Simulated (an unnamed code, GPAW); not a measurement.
# Dielectric function and optical constants of ZnH2S2 (model structure)

Aim: the dielectric function of ZnH2S2 (model structure), and the optical constants that follow from it. The cell was made here by substitution or stacking, whether or not such a phase is known. It was built so: All Mg replaced by Zn and O replaced by S in the C2/m structure of MgH2O2. The cell is first relaxed with the unnamed code.

Main program and level: GPAW 26.7.0; DFT, revPBE, plane-wave PAW (GPAW data sets), scalar-relativistic, RPA, optical limit.

Most raw output is cut from this account.

### 1. The starting structure

It takes space group C2/m (No. 12, monoclinic). The conventional cell has a = 6.317 Å, b = 3.647 Å, c = 5.537 Å, α = 90.00°, β = 90.00°, γ = 90.00°. Nearest to Zn lie 6 S at 2.43 Å. S has 1 H at 1.11 Å and 3 Zn at 2.43 Å nearest. Nearest to H lie 1 S at 1.11 Å. All Mg replaced by Zn and O replaced by S in the C2/m structure of MgH2O2. Farther neighbours and most contacts between anions are not listed.

### 2. Relaxation

Spectra hang on bond lengths, so the cell is first brought to its minimum.

This step: DFT, revPBE, plane-wave PAW, default files, scalar-relativistic, relaxation (unnamed code).

File input.yaml:

```yaml
crystal:
  lattice:
    - [3.15837862, -1.82349075, 0.0]
    - [3.15837862, 1.82349075, 0.0]
    - [0.0, 0.0, 5.53650716]
  atoms:
    - { symbol: Zn, position: [0.0, 0.0, 0.0] }
    - { symbol: S, position: [0.6667, 0.6667, 0.2187] }
    - { symbol: S, position: [0.3333, 0.3333, 0.7813] }
    - { symbol: H, position: [0.6384, 0.6384, 0.4161] }
    - { symbol: H, position: [0.3616, 0.3616, 0.5839] }
kpoints:
  mp_grid: { grid: [7, 7, 4] }
scf:
  occupations: { method: fermi_dirac, width: 0.05 }
hamiltonian:
  xc: revpbe
output:
  forces: true
  stress: true
relax:
  f_tol: 0.02
  max_steps: 50
  cell: {}
```

Launch:

```
dft run input.yaml --threads 1 --pin off --max-ram 4096MiB --backend cpu --events-out ev --progress --plain --runs-dir out
```

Wall time 4.3 min (1 thread of Intel Xeon Platinum 8259CL at 2.50GHz (Skylake/Cascade Lake), shared host); peak memory 0.49 GiB.

Step by step (22 of 33):

```
step  energy less that of the first step (eV)  largest force component (eV/Å)  pressure (GPa)  volume (Å³)
   1                                   0.0000                         11.5588           33.36        63.77
   3                                  -2.7880                          0.2003            1.98        78.04
   4                                  -2.8292                          0.1330            1.51        80.45
   6                                  -2.8615                          0.0393           -0.12        86.71
   7                                  -2.8619                          0.0088           -0.01        86.77
  9*                                  -2.8963                          0.0139            0.34        86.87
  10                                  -2.9035                          0.0234            0.22        89.50
  12                                  -2.9110                          0.1503           -0.15        95.08
  13                                  -2.9108                          0.1046            0.23        98.46
  15                                  -2.9117                          0.0209            0.01        98.31
  16                                  -2.9118                          0.0015            0.00        98.20
  18                                  -2.9207                          0.0060            0.03        98.50
  19                                  -2.9209                          0.0605            0.14       101.63
  21                                  -2.9201                          0.0581            0.12       105.07
  22                                  -2.9200                          0.0396            0.00       105.82
  24                                  -2.9200                          0.0081           -0.03       106.21
  25                                  -2.9196                          0.0119            0.02       107.23
  27                                  -2.9200                          0.0039           -0.01       106.71
  28                                  -2.9203                          0.0111            0.07       106.07
  30                                  -2.9206                          0.0284            0.08       105.75
  31                                  -2.9206                          0.0147            0.06       105.98
 33*                                  -2.9247                          0.0076            0.01       106.11
```

Relaxation steps marked * repeat the geometry before them on a plane-wave basis chosen anew for their cell, so energy and pressure can jump there. Other such steps can lie between the rows shown. Relaxation steps 23, 28 were tried and not accepted.

Forces are held to the 4 operations that the run works with; a distortion that breaks them can't arise in this run.

```
     cell as run  before  after   change
           a (Å)   3.647  4.025  +10.4 %
           b (Å)   3.647  4.025  +10.4 %
           c (Å)   5.537  7.818  +41.2 %
           α (°)   90.00  91.22   +1.4 %
           β (°)   90.00  91.22   +1.4 %
           γ (°)   60.00  56.94   -5.1 %
volume (Å³/atom)   12.75  21.22  +66.4 %
```

The atoms that moved most (Å, as changes of fractional coordinates times the final cell):

```
atom      dx     dy      dz  length
  H4   0.068  0.000  -0.701   0.704
  H5  -0.068  0.000   0.701   0.704
  S2  -0.006  0.000  -0.502   0.502
  S3   0.006  0.000   0.502   0.502
```

Final coordinates:

```cif
data_structure
_symmetry_space_group_name_H-M 'P 1'
_symmetry_Int_Tables_number 1
_cell_length_a 4.0251
_cell_length_b 4.0251
_cell_length_c 7.8176
_cell_angle_alpha 91.219
_cell_angle_beta 91.219
_cell_angle_gamma 56.936
_cell_volume 106.11
loop_
_atom_site_label
_atom_site_type_symbol
_atom_site_fract_x
_atom_site_fract_y
_atom_site_fract_z
_atom_site_occupancy
Zn1 Zn 0.00000 0.00000 0.00000 1
S2 S 0.66514 0.66514 0.15448 1
S3 S 0.33486 0.33486 0.84552 1
H4 H 0.64699 0.64699 0.32657 1
H5 H 0.35301 0.35301 0.67343 1
```

The relaxation ends with a largest force component of 0.0076 eV/Å and a pressure of 0.01 GPa.

### 3. Ground state

The self-consistent density comes first; it also tells whether there is a gap, which decides the occupations and the need for a Drude term.

This step: DFT, revPBE, plane-wave PAW (GPAW data sets), scalar-relativistic, ground state (GPAW 26.7.0).

File gs.py:

```python
from ase import Atoms
from ase.dft.bandgap import bandgap
from gpaw import GPAW, PW, FermiDirac

atoms = Atoms(['Zn', 'S', 'S', 'H', 'H'],
              cell=[[3.538065321500, -1.918632008500, -0.047743479500],
                    [3.538065321500, 1.918632008500, -0.047743479500],
                    [-0.083692345900, 0.000000000000, 7.817159422700]],
              scaled_positions=[[0.000000000000, 0.000000000000, 1.000000000000],
                                [0.665139712500, 0.665139712500, 0.154475001200],
                                [0.334860287500, 0.334860287500, 0.845524998800],
                                [0.646993678800, 0.646993678800, 0.326571425200],
                                [0.353006321200, 0.353006321200, 0.673428574800]],
              pbc=[True, True, True])
atoms.calc = GPAW(mode=PW(500), xc='revPBE', kpts={'size': (7, 7, 3), 'gamma': True},
                  occupations=FermiDirac(0.05), maxiter=150, txt='gs.txt')
print('energy (eV)', atoms.get_potential_energy())
print('Fermi level (eV)', atoms.calc.get_fermi_level())
print('valence electrons', atoms.calc.get_number_of_electrons())
print('gap (eV)', bandgap(atoms.calc, output=None)[0])
print('direct gap (eV)', bandgap(atoms.calc, direct=True, output=None)[0])
atoms.calc.write('gs.gpw')
```

Launch:

```
OMP_NUM_THREADS=1 python gs.py
```

Read-outs, printed or worked out from the files:

| Property | Result |
| --- | --- |
| energy | -16.44 eV |
| Fermi energy | 1.654 eV |
| gap on the k-mesh | 2.146 eV |
| direct gap on the mesh | 2.489 eV |
| electrons | 26 |

There is a gap, 2.15 eV on this mesh (points off the mesh can give less), so no carriers' term is needed.

### 4. Bands for the response

The response needs many more empty bands than the density does.

This step: DFT, revPBE, plane-wave PAW (GPAW data sets), scalar-relativistic, bands at fixed density (GPAW 26.7.0).

File nscf.py:

```python
from ase.dft.bandgap import bandgap
from gpaw import GPAW, FermiDirac

calc = GPAW('gs.gpw').fixed_density(kpts={'size': (8, 8, 4), 'gamma': True}, nbands=55, convergence={'bands': 49},
                                    occupations=FermiDirac(0.001), txt='nscf.txt')
print('gap (eV)', bandgap(calc, output=None)[0])
print('direct gap (eV)', bandgap(calc, direct=True, output=None)[0])
print('top band over the Fermi level (eV)', min(calc.get_eigenvalues(kpt=k)[48] for k in range(len(calc.get_ibz_k_points()))) - calc.get_fermi_level())
calc.write('full.gpw', mode='all')
```

Launch:

```
OMP_NUM_THREADS=1 python nscf.py
```

### 5. Dielectric function, RPA

Transitions between filled and empty bands, summed over the zone, give the optical response, so mesh, band count and broadening shape it.

The induced potential is part of this response.

This step: DFT, revPBE, plane-wave PAW (GPAW data sets), scalar-relativistic, RPA, optical limit (GPAW 26.7.0).

File df.py:

```python
from gpaw.response.df import DielectricFunction

df = DielectricFunction('full.gpw', frequencies={'type': 'nonlinear', 'domega0': 0.03, 'omega2': 8},
                        ecut=30,
                        eta=0.05,
                        nbands=49,
                        txt='df.txt')
for direction in ['x', 'y', 'z']:
    df.get_dielectric_function(xc='RPA', direction=direction, filename=f'df_{direction}.csv')
```

Launch:

```
OMP_NUM_THREADS=1 python df.py
```

Read-outs, printed or worked out from the files:

| Item | Value |
| --- | --- |
| electronic dielectric constant ε∞, mean over x, y and z (by symmetry where fewer were run) | 3.269 |
| centre of weight of the strongest loss peak in the window | 15.78 eV |

Some rows of df_x.csv (energy; Re and Im without local fields; Re and Im with them):

```text
0.000000, 4.088094, 0.000000, 3.698280, 0.000000
0.555532, 4.119874, 0.005820, 3.727572, 0.005371
1.143969, 4.230800, 0.013471, 3.830356, 0.012536
1.768324, 4.474009, 0.027154, 4.058799, 0.025752
2.431988, 5.075568, 0.081588, 4.642555, 0.080922
3.138794, 5.049953, 1.573551, 4.578328, 1.660960
3.893091, 5.677597, 1.433363, 4.851927, 1.638943
4.699832, 5.069246, 3.020743, 3.730178, 2.959244
5.564682, 0.261934, 5.379334, 0.195721, 4.999805
6.494155, 3.742392, 3.901549, 2.228333, 2.542477
7.495775, -1.136441, 3.637271, -0.525217, 3.423303
8.578281, 0.558750, 2.096518, 0.598782, 1.636960
9.751884, 0.412320, 2.410997, 0.603801, 1.639280
11.028587, -0.496521, 1.489753, -0.144836, 1.457979
12.422601, 0.045170, 1.537462, 0.465386, 1.132840
13.950874, -0.317131, 0.930330, 0.127627, 0.963924
15.633783, 0.048968, 0.553213, 0.301399, 0.554883
17.496047, 0.203070, 0.437941, 0.539906, 0.510968
19.567954, 0.374663, 0.255830, 0.560027, 0.349256
21.887015, 0.491632, 0.159821, 0.632741, 0.284471
```

The Im ε has structure finer than the step of the table below, so its rows give means over 0.5 eV, whole bins alone (the curve runs from 0 to 23.4 eV). Peaks (eV: height): E ∥ x 3.26: 2.15, 4.38: 4.24, 5.32: 9.15, 7.38: 4.72; E ∥ y 3.10: 2.25, 4.02: 3.61, 4.38: 4.52, 5.12: 9.14, 6.02: 3.95, 6.49: 4.97, 7.32: 3.88; E ∥ z 5.51: 0.822, 6.60: 1.47, 7.44: 1.70, 8.39: 2.36, 10.59: 2.36, 12.02: 2.99, 12.92: 2.79.

Sum at mesh points, not converged in k; values under the direct gap are tails of Lorentzian lines. Im ε against photon energy; means over each step:

```csv
photon energy (eV),E ∥ x,E ∥ y,E ∥ z
0.5,0.00484,0.00498,8.2e-4
1.0,0.0106,0.0109,0.00169
1.5,0.0191,0.0197,0.00268
2.0,0.0362,0.0374,0.00393
2.5,0.188,0.223,0.00591
3.0,1.35,1.24,0.0122
3.5,1.40,1.30,0.0429
4.0,2.12,2.67,0.0980
4.5,3.40,3.09,0.271
5.0,4.00,5.47,0.329
5.5,6.32,5.02,0.601
6.0,2.64,3.06,0.534
6.5,2.88,3.78,1.11
7.0,3.27,2.64,1.10
7.5,3.41,3.00,1.49
8.0,2.34,2.61,1.54
8.5,1.92,2.20,2.11
9.0,2.19,2.33,2.03
9.5,1.69,1.78,1.68
10.0,1.70,1.99,1.74
10.5,1.60,1.64,2.17
11.0,1.53,1.49,2.04
11.5,1.12,0.973,2.10
12.0,1.01,0.946,2.62
12.5,1.07,1.23,2.53
13.0,1.10,0.953,2.63
13.5,1.19,1.11,2.20
14.0,0.970,1.07,1.85
14.5,0.697,0.751,1.58
15.0,0.611,0.592,1.48
15.5,0.561,0.557,1.34
16.0,0.464,0.468,0.905
16.5,0.483,0.401,0.776
17.0,0.535,0.491,0.593
17.5,0.487,0.461,0.565
18.0,0.463,0.454,0.574
18.5,0.417,0.425,0.535
19.0,0.409,0.386,0.555
19.5,0.370,0.415,0.517
20.0,0.367,0.350,0.442
20.5,0.376,0.333,0.423
21.0,0.329,0.306,0.385
21.5,0.288,0.281,0.377
22.0,0.293,0.288,0.317
22.5,0.287,0.272,0.273
23.0,0.275,0.250,0.251
```

The reflectivity at normal incidence has structure finer than the step of the table below, so its rows give means over 1 eV, whole bins alone (the curve runs from 0 to 23.4 eV). Peaks (eV: height): E ∥ x 4.4: 22.5, 5.4: 36.3, 5.7: 35.4, 6.1: 20.8, 6.7: 21.4, 7.4: 30.2, 11.0: 20.5; E ∥ y 4.3: 22.8, 5.1: 34.9, 5.5: 35.6, 6.0: 22.4, 6.6: 27.8, 7.5: 26.1, 10.4: 22.7; E ∥ z 6.6: 10.2, 7.2: 10.8, 8.4: 12.8, 13.3: 21.2, 13.8: 19.8, 15.7: 23.8, 16.9: 18.1.

Sum at mesh points, not converged in k. Reflectivity at normal incidence against photon energy; means over each step:

```
photon energy (eV)  E ∥ x (%)  E ∥ y (%)  E ∥ z (%)
                 1       10.4       10.7       4.45
                 2       12.0       12.3       4.68
                 3       15.2       15.5       5.20
                 4       17.9       19.1       6.16
                 5       24.2       25.6       7.17
                 6       20.1       19.6       7.98
                 7       20.0       20.3       9.31
                 8       19.8       17.7       10.4
                 9       15.6       17.5       10.3
                10       13.8       16.7       9.38
                11       15.8       18.3       11.0
                12       10.2       9.83       13.8
                13       9.88       11.0       17.7
                14       14.5       14.0       18.6
                15       9.99       11.8       17.9
                16       6.32       7.65       20.9
                17       4.76       4.46       14.7
                18       4.56       4.41       8.73
                19       3.73       3.76       7.39
                20       2.99       3.55       7.00
                21       2.94       2.86       5.75
                22       2.12       2.24       5.25
```

The Im ε, E ∥ x has structure finer than the step of the table below, so its rows give means over 0.5 eV, whole bins alone (the curve runs from 0 to 23.4 eV). Peaks (eV: height): without local fields 4.38: 4.53, 5.27: 11.5, 6.66: 6.55, 7.32: 6.04; with local fields 3.26: 2.15, 4.38: 4.24, 5.32: 9.15, 7.38: 4.72.

Sum at mesh points, not converged in k; values under the direct gap are tails of Lorentzian lines. Table of Im ε, E ∥ x by photon energy; means over each step:

```csv
photon energy (eV),without local fields,with local fields
0.5,0.00524,0.00484
1.0,0.0114,0.0106
1.5,0.0203,0.0191
2.0,0.0376,0.0362
2.5,0.186,0.188
3.0,1.29,1.35
3.5,1.31,1.40
4.0,1.95,2.12
4.5,3.51,3.40
5.0,4.98,4.00
5.5,7.47,6.32
6.0,3.09,2.64
6.5,4.31,2.88
7.0,4.43,3.27
7.5,4.09,3.41
8.0,2.99,2.34
8.5,2.42,1.92
9.0,2.83,2.19
9.5,2.19,1.69
10.0,2.30,1.70
10.5,2.06,1.60
11.0,1.70,1.53
11.5,1.39,1.12
12.0,1.32,1.01
12.5,1.42,1.07
13.0,1.43,1.10
13.5,1.21,1.19
14.0,0.928,0.970
14.5,0.601,0.697
15.0,0.655,0.611
15.5,0.569,0.561
16.0,0.567,0.464
16.5,0.540,0.483
17.0,0.429,0.535
17.5,0.402,0.487
18.0,0.337,0.463
18.5,0.308,0.417
19.0,0.286,0.409
19.5,0.257,0.370
20.0,0.238,0.367
20.5,0.193,0.376
21.0,0.173,0.329
21.5,0.165,0.288
22.0,0.152,0.293
22.5,0.147,0.287
23.0,0.137,0.275
```

The loss function −Im 1/ε at q → 0 has structure finer than the step of the table below, so its rows give means over 1 eV, whole bins alone (the curve runs from 0 to 23.4 eV). Peaks (eV: height): E ∥ x 5.8: 0.427, 8.5: 0.591, 11.5: 0.940, 14.6: 1.70, 15.7: 1.54, 17.2: 1.17; E ∥ y 11.5: 1.15, 11.9: 1.06, 12.9: 1.04, 14.8: 1.59, 15.4: 1.58; E ∥ z 17.1: 1.83, 19.9: 1.46.

Sum at mesh points, not converged in k; values under the direct gap are tails of Lorentzian lines. The loss function −Im 1/ε at q → 0 by energy loss; means over each step:

```
energy loss (eV)    E ∥ x    E ∥ y    E ∥ z
               1   7.5e-4   7.4e-4   3.1e-4
               2  0.00221  0.00221   6.9e-4
               3   0.0411   0.0347  0.00202
               4   0.0706   0.0775   0.0150
               5    0.103    0.103   0.0468
               6    0.286    0.253   0.0643
               7    0.239    0.290    0.116
               8    0.424    0.392    0.151
               9    0.476    0.449    0.239
              10    0.574    0.523    0.229
              11    0.694    0.744    0.277
              12    0.848    0.871    0.289
              13    0.764    0.834    0.375
              14     1.04    0.992    0.538
              15     1.38     1.44    0.671
              16     1.20     1.38     1.06
              17    0.995    0.988     1.52
              18     1.00    0.989     1.37
              19    0.909    0.910     1.26
              20    0.794    0.882     1.33
              21    0.776    0.755     1.22
              22    0.621    0.637     1.15
```

Optical constants at common wavelengths, from n + ik = √ε:

```
wavelength (nm)   n x    k x  R (%) x   1/α x   n y    k y  R (%) y   1/α y
           1550  1.94  0.002     10.2   59 µm  1.96  0.002     10.5   58 µm
           1064  1.96  0.003     10.5   26 µm  1.98  0.003     10.8   25 µm
            800  1.99  0.005     11.0   13 µm  2.01  0.005     11.3   12 µm
            633  2.04  0.008     11.7  6.2 µm  2.06  0.008     12.0  6.1 µm
            532  2.12  0.015     12.9  2.9 µm  2.15  0.015     13.3  2.8 µm
            308  2.38  0.535     18.7   46 nm  2.38  0.755     20.6   32 nm
            193  1.58  0.759     12.6   20 nm  1.93  1.067     20.6   14 nm
```

Below the direct gap, k and the depth come from the tails of the Lorentzian lines, not from transitions.

Rows near the edge hang on the gap, which this functional as a rule makes too small, and phonon-assisted absorption is left out.

### 6. Outcome

| Quantity | Value |
| --- | --- |
| electronic dielectric constant ε∞, mean over x, y and z (by symmetry where fewer were run) (RPA) | 3.27 |
| centre of weight of the strongest loss peak in the window, first axis | 15.8 eV |

In words: At this level (revPBE, RPA) ZnH2S2 has a mean ε∞ = 3.27 and n = 1.94 at 1550 nm (E ∥ x). The cell grew by 66.4 % in volume. On the mesh the gap is 2.15 eV and the least direct gap 2.49 eV, so on this mesh the band edges lie at different points. Local fields change the static value along x from 4.09 to 3.70 (-10 %). The static values by axis are 3.70 (x), 3.77 (y), 2.34 (z). Excitons and phonon-assisted transitions are missing; revPBE gaps are as a rule too small, which pulls the onset down and ε∞ up. The curves end at 23 eV, about where the summed bands run out. The cell grew by 66 % in the relaxation, which can come from the guessed start or, where layers or molecules are weakly bound, from the missing dispersion term; a larger cell lowers ε. In this version of GPAW the matrix elements of the optical limit are incomplete, which can lower ε − 1 by up to a tenth where first-row anions or d states rule, and shift it by more in d metals. The sum runs over mesh points 0.23 Å⁻¹ apart with no interpolation, so peaks are partly noise of the mesh and static values carry its error. Besides steps told in other documents, this task had 1 step that the program refused or didn't finish; those not told in a step above aren't shown.

[Machine, clock and banner lines and Python warnings are left out of the logs.]

[Logs are printed without paths, hosts, clocks, repeated set-up lines and the standing remarks that a program may print on its own settings, such as how far it seeks lower states.]

[Hosts, paths, dates, database ids (printed as entryN), source tags and the programs' standing remarks are cut or masked in the printed files.]
